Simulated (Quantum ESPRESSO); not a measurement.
# Plane-wave count, real-space grid and wave-function memory for La₂Fe₂S₂O₃

Before a plane-wave calculation is sent to a machine, one wants to know whether it will fit. For La₂Fe₂S₂O₃ in its body-centred tetragonal phase (I4/mmm), the cutoffs and the cell fix three things: the number of reciprocal-lattice vectors in the density, the real-space grid, and the memory taken by the wave functions. The compound is layered, with a long stacking axis, so its small primitive cell has long and strongly skewed edges. This matters for the grid.

Starting structures of one or more of the runs came from the Materials Project.

| quantity | symbol | value | unit | origin |
| --- | --- | --- | --- | --- |
| volume of the cell | $V$ | 149 | Å³ | from the cell |
| length of cell vector 1 | $∣a_1∣$ | 9.532 | Å | from the cell |
| length of cell vector 2 | $∣a_2∣$ | 9.532 | Å | from the cell |
| length of cell vector 3 | $∣a_3∣$ | 9.532 | Å | from the cell |
| cutoff of the wave functions | $E_c$ | 544.2 | eV | setting of the run |
| cutoff of the density | $E_\rho$ | 3810 | eV | setting of the run |
| potentials | $\text{set}$ | GBRV 1.5 PBE | – | setting of the run |
| states at each k-point | $N_b$ | 59 | – | computed [1] |
| irreducible k-points | $N_k$ | 59 | – | computed [1] |
| spin channels | $N_s$ | 2 | – | setting of the run |
| hardware | $\text{host}$ | Intel(R) Xeon(R) 6975P-C (Granite Rapids), 4 processes in 4 pools of k-points | – | computed [1] |

[1] Computed: Quantum ESPRESSO 7.5, DFT, PBE+U, plane waves with GBRV 1.5 PBE potentials, no spin-orbit coupling.

Constants: $\hbar^2/2m_0$ = 3.81 eV Å².

## A student's solution for the density and the grid (contains a mistake)

> The density sphere has radius $G_\rho=\sqrt{3810/3.81}=31.623$ Å⁻¹. It holds $N_G=VG_\rho^3/6\pi^2=79570$ vectors.
>
> The reciprocal vector has length $2\pi/|a_1|$. The indices run to both sides of zero, so each side gets half:
>
> $$m_1=\frac{1}{2}\,\frac{31.623}{2\pi/9.532}=23.99$$
>
> The largest index is 23, which needs 47 points, raised to 48. The other two vectors are equally long, so the grid is 48 × 48 × 48.

## A radius halved as if it were a diameter

The vector count is right and the grid is wrong. $G_\rho$ is measured from the origin, so it already covers one side only, and the further half has no place.

There is a second slip, which happens to do no numerical harm. In a skewed cell $2\pi/|a_1|$ is not the length of the reciprocal vector $\mathbf b_1$. It is the distance between neighbouring lattice planes of constant $m_1$, and that distance is what the bound requires.

Counting points would not have exposed the error, since $48^3$ is roughly $1.1\times10^5$, still more than $N_G$. The spacing does expose it. The shortest wavelength in the density is $2\pi/G_\rho$, about 0.2 Å, and 48 points along 9.532 Å also lie about 0.2 Å apart. A wave sampled once per period cannot be told from a constant.

## Counting vectors in a sphere

The periodic density is expanded as

$$n(\mathbf r)=\sum_{\mathbf G}n_{\mathbf G}\,e^{i\mathbf G\cdot\mathbf r},\qquad \mathbf G=m_1\mathbf b_1+m_2\mathbf b_2+m_3\mathbf b_3,\qquad \mathbf a_i\cdot\mathbf b_j=2\pi\delta_{ij}.$$

Keeping the terms with $\hbar^2G^2/2m_0\le E_\rho$ selects a sphere of radius

$$G_\rho=\sqrt{\frac{E_\rho}{\hbar^2/2m_0}}.$$

Each vector owns a volume $(2\pi)^3/V$ of reciprocal space. The one approximation is to replace the sum over lattice points by an integral, which ignores the irregular way the surface of the sphere cuts these volumes:

$$N_G=\frac{V}{(2\pi)^3}\int_0^{G_\rho}4\pi G^2\,dG=\frac{V}{8\pi^3}\,\frac{4\pi G_\rho^3}{3}=\frac{VG_\rho^3}{6\pi^2}.$$

The wave functions contain $e^{i(\mathbf k+\mathbf G)\cdot\mathbf r}$ with $\hbar^2|\mathbf k+\mathbf G|^2/2m_0\le E_c$. Shifting the centre of the sphere by $\mathbf k$ leaves its volume unchanged, so the same formula holds with $E_c$, and

$$N_{pw}=\frac{N_G}{(E_\rho/E_c)^{3/2}}.$$

A product $\psi^*\psi$ contains differences of two wave vectors, up to twice the radius of the wave-function sphere. This alone requires $E_\rho=4E_c$. The ultrasoft potentials used here add augmentation charges close to the nuclei, which vary faster and call for a larger ratio.

## From the sphere to the grid

Since $\mathbf G\cdot\mathbf a_i=2\pi m_i$, and a scalar product cannot exceed the product of the lengths,

$$|m_i|\le\frac{G_\rho|a_i|}{2\pi}.$$

On $n_i$ points, waves whose indices differ by $n_i$ coincide. Keeping all indices from $-m_i$ to $m_i$ distinct therefore takes $2m_i+1$ points, with $m_i$ rounded down. The number is then raised to the next one with no prime factor above 5, which suits the fast Fourier transform.

Apart from this rounding, $n_i\approx G_\rho|a_i|/\pi$, and the share of the grid filled by the sphere is

$$f=\frac{N_G}{n_1n_2n_3}\approx\frac{\pi}{6}\,\frac{V}{|a_1||a_2||a_3|}.$$

It reaches at most $\pi/6$, about 0.5, when the cell vectors are orthogonal.

## The working redone

The ratio of the cutoffs is

$$\frac{E_\rho}{E_c}=\frac{3810\ \text{eV}}{544.2\ \text{eV}}=7.00.$$

The radius of the density sphere is

$$G_\rho=\sqrt{\frac{3810\ \text{eV}}{3.81\ \text{eV Å}^2}}=31.623\ \text{Å}^{-1}.$$

The number of vectors in it is

$$N_G=\frac{149\ \text{Å}^3\times(31.623\ \text{Å}^{-1})^3}{6\pi^2}=\frac{4.712\times10^{6}}{6\pi^2}=79570.$$

The plane waves at each k-point number

$$N_{pw}=\frac{79570}{7.00^{3/2}}=4300.$$

For the grid,

$$m_1=m_2=m_3=\frac{31.623\ \text{Å}^{-1}\times9.532\ \text{Å}}{2\pi}=47.97.$$

Rounded down, this is 47. It needs 95 points, raised to $n_1=n_2=n_3=96$, or one point about every 0.1 Å along each cell vector. The filled share is

$$f=\frac{79570}{96\times96\times96}=0.0899.$$

The skewed cell leaves most of the grid's Fourier components unused. The student's grid, with an eighth of the points, would be about 0.7 full, which is above the limit even for an orthogonal cell.

A complex number in double precision takes 16 bytes. The numbers of states and of k-points both happen to be 59. For one k-point and one spin,

$$16N_{pw}N_b=16\times4300\times59=4.059\times10^{6}\ \text{bytes}.$$

For all k-points and both spins, with $2^{20}$ bytes to the MiB,

$$M_\psi=\frac{4.059\times10^{6}\times59\times2}{2^{20}}=457\ \text{MiB}.$$

| step | symbol | value | unit |
| --- | --- | --- | --- |
| ratio of the cutoffs | $E_\rho/E_c$ | 7.00 | – |
| radius of the density sphere | $G_\rho$ | 31.623 | 1/Å |
| vectors in the density sphere | $N_G$ | 79570 | – |
| plane waves per k-point | $N_{pw}$ | 4300 | – |
| largest index along vector 1, before rounding down | $m_1$ | 47.97 | – |
| grid points along vector 1 | $n_1$ | 96 | – |
| largest index along vector 2, before rounding down | $m_2$ | 47.97 | – |
| grid points along vector 2 | $n_2$ | 96 | – |
| largest index along vector 3, before rounding down | $m_3$ | 47.97 | – |
| grid points along vector 3 | $n_3$ | 96 | – |
| share of the grid that the density sphere fills | $f$ | 0.0899 | – |
| wave functions at all k-points and spins | $M_\psi$ | 457 | MiB |

## Against the program's own count

The reference is the plane-wave run itself, with the same cell and cutoffs. It tests the counting, not whether the cutoffs are high enough for the material.

| quantity | estimate | reference | unit | estimate less reference |
| --- | --- | --- | --- | --- |
| vectors of the density, against the program's count | 79570 | 79499 (a) | – | +71 (+0.1 %) |
| grid along vector 1, against the grid used | 96 | 96 (a) | – | 0 |
| grid along vector 2, against the grid used | 96 | 96 (a) | – | 0 |
| grid along vector 3, against the grid used | 96 | 96 (a) | – | 0 |
| wave functions, beside the peak memory of the run | 457 | 2100 (a) | MiB | −1640 (−78 %) |

(a) Full calculation, as in [1].

The vector count differs by 71, or 0.1 %. The volume, given to three figures, is itself uncertain by up to about 0.3 %, so this is agreement.

The grid agrees too, but with little room: 47.97 lies just below 48. A cell vector longer by less than one part in a thousand would let the bound admit index 48, and the estimated grid would step up to the next allowed size. The sphere itself need not contain a lattice vector with that index, since the bound is only an upper limit.

The last line of the table sets two different quantities side by side. The peak memory also includes grids, augmentation tables, the mixing history and work arrays, while some wave functions may be kept on disk. The difference of 1640 MiB is therefore not an error of $M_\psi$, nor does the peak confirm it. One complex array on the full grid takes roughly 14 MiB, and each of the four processes, working on its own pool of k-points, needs its own grid arrays. It is plausible that these make up a good part of the difference, but the comparison does not show it.

The density thus needs about 80 thousand vectors and a grid of 96 points along each cell vector. The wave functions take a little under half a GiB if all are held at once, and the run as a whole needs several times that.

## Rule of thumb

Space the grid points along each cell vector no wider than $\pi/G_\rho$, half the shortest wavelength in the density. At a density cutoff near 4 keV this is about 0.1 Å, and it shrinks as $E_\rho^{-1/2}$.

The rule fixes the grid only up to the rounding to small primes, which can shift it by a step when the index bound lies close to an integer. It gives no warning of the points wasted in a skewed cell, and it does not predict the peak memory.

Cost of the run (Quantum ESPRESSO's pw.x, SCF, PBE+U, spin-polarised, La2Fe2S2O3, 9 atoms, k-mesh 8×8×8, cutoff 544.2 eV): 19 min of wall time on 4 MPI ranks of Intel Xeon 6975P-C (Granite Rapids), shared host.
